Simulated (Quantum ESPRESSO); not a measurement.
# Calculated records

Some values are withheld and marked by numbers in brackets.

```
How CsGeCl3 (R3m) screens a charge (Quantum ESPRESSO)
1.0
     3.72217    2.14900    3.06276
    -3.72217    2.14900    3.06276
     0.00000   -4.29800    3.06276
Cs Ge Cl
1 1 3
Direct
  0.99520 0.99520 0.99520
  0.50732 0.50732 0.50732
  0.49297 0.49297 0.96754
  0.49297 0.96754 0.49297
  0.96754 0.49297 0.49297
# method: Quantum ESPRESSO plane-wave DFT, PBEsol, GBRV 1.5 PBEsol potentials; DFPT dielectric tensors, Born charges and zone-centre modes of the host (and 1 further level or step)
# program: Quantum ESPRESSO 7.5
# settings of one run: pp set GBRV 1.5 PBEsol, k points 4x4x4 Gamma-centred, cutoff 544.228 eV, 26 bands, valence Ge: 14.0, Cs: 9.0, Cl: 7.0 e, potential kinds Ge: us, Cs: us, Cl: us, cell from relaxed with Quantum ESPRESSO at this level in an earlier run
# cost: 2 runs, 40 min in all on 4 MPI ranks of Intel Xeon Platinum 8259CL at 2.50GHz (Skylake/Cascade Lake), shared host (the runs of this entry)
# electronic dielectric constant, mean: 7.25
# static dielectric constant, mean: [1]
# lowest optical mode: 44 cm⁻¹
# highest optical mode without the long-range field: 169 cm⁻¹
```

Fill in the bracketed values.

[1] static dielectric constant, mean (CsGeCl3 (R3m)): 26.83. The electrons alone screen by 7.25 on average and the ions raise this to 26.83, so the ions give 73 % of the static constant.

[Logs are printed without paths, hosts, clocks, repeated set-up lines and the standing remarks that a program may print on its own settings, such as how far it seeks lower states.]

[Hosts, paths, dates, database ids (printed as entryN), source tags and the programs' standing remarks are cut or masked in the printed files.]
